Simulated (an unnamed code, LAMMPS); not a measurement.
# Settings and their price: liquid Al2O3 at 2363 K (130 atoms)

Density of this cell: 2.93 g/cm³. The cell holds 130 atoms: 52 Al and 78 O. Cell: a = 11.449 Å, b = 11.449 Å, c = 11.449 Å, α = 90.0°, β = 90.0°, γ = 90.0°. 130 atoms (52 Al, 78 O) placed at random at 2.93 g/cm³, melted at 4500 K for 20 ps at fixed volume with the Morse and Coulomb pair potential with partial charges (Pedone, Malavasi, Menziani, Cormack and Segre, J. Phys. Chem. B 110, 11780 (2006)). Snapshot at the end of a hold of 20 ps at 2363 K and fixed volume.

Geometry: as built.

Reference run: Kohn-Sham DFT, PBE, PAW (set soft_2), plane waves (unnamed code), cutoff 420 eV, Γ point, fermi-dirac smearing of 0.204 eV.

- r.m.s. force component: 2.558 eV/Å
- pressure: 4.982 GPa
- gap (highest filled to lowest empty level): 1.442 eV
- SCF cycles: 10
- time: 32 s on 4 threads of Arm Neoverse V2, shared host

**Question.** The same geometry is run again with each of these changes. How far do the results move, and how long does each run take?
- support functions medium
- cutoff 200 eV
- spin polarised
- functional PBE0

Differences are against the plane-wave reference (Kohn-Sham DFT, PBE, PAW (set soft_2), plane waves), whose r.m.s. force component is 2.56 eV/Å. Energies are set beside the reference only for runs with its functional, potentials and electron count. The program adds a Pulay correction for the finite basis to its stress, so pressure follows the cutoff otherwise than in a code without one. Times are for 4 threads of Arm Neoverse V2, shared host. The reference's time includes ELF and grids, which some other runs skip.

```tsv
run	Δ force, r.m.s. (meV/Å)	share of r.m.s. force (%)	Δ energy (meV/atom)	Δ pressure (GPa)	Δ gap (eV)	cycles	time	host memory (GiB)
reference	-	-	-	-	-	10	32 s	2.1
support functions medium	1.07	0.042	-4.45	0.0058	3.0e-4	14	3.1 min	4.3
cutoff 200 eV	523	20.4	3850	5.64	-0.246	13	13 s	0.94
spin polarised §	0.013	5.0e-4	0	0	0	16	41 s	3.3
functional PBE0	169	6.62	-	-5.71	2.19	21	8.5 min	5.7
```

§ No starting moments were typed, so this run doesn't test for magnetism.

The change to functional PBE0 moves the forces by 169 meV/Å r.m.s. (6.6 %). Left aside, for changing more than the model or being in doubt: spin polarised (0.013 meV/Å). Among numerical settings the force difference runs from 1.1 meV/Å (support functions medium) to 523 meV/Å (cutoff 200 eV). At 130 atoms the run with support functions medium takes roughly 5.9 times the time of plane waves (whose run also made extra analyses, so the like-for-like ratio is larger), in 14 SCF cycles against 10. In energy the support functions at preset levels lie below plane waves at 420 eV. Their grid holds more waves than that cutoff, so part of the difference is likely the reference's own basis error. The gap changes by +2.19 eV with PBE0. 

[Logs are printed without paths, hosts, clocks, repeated set-up lines and the standing remarks that a program may print on its own settings, such as how far it seeks lower states.]

[Hosts, paths, dates, database ids (printed as entryN), source tags and the programs' standing remarks are cut or masked in the printed files.]
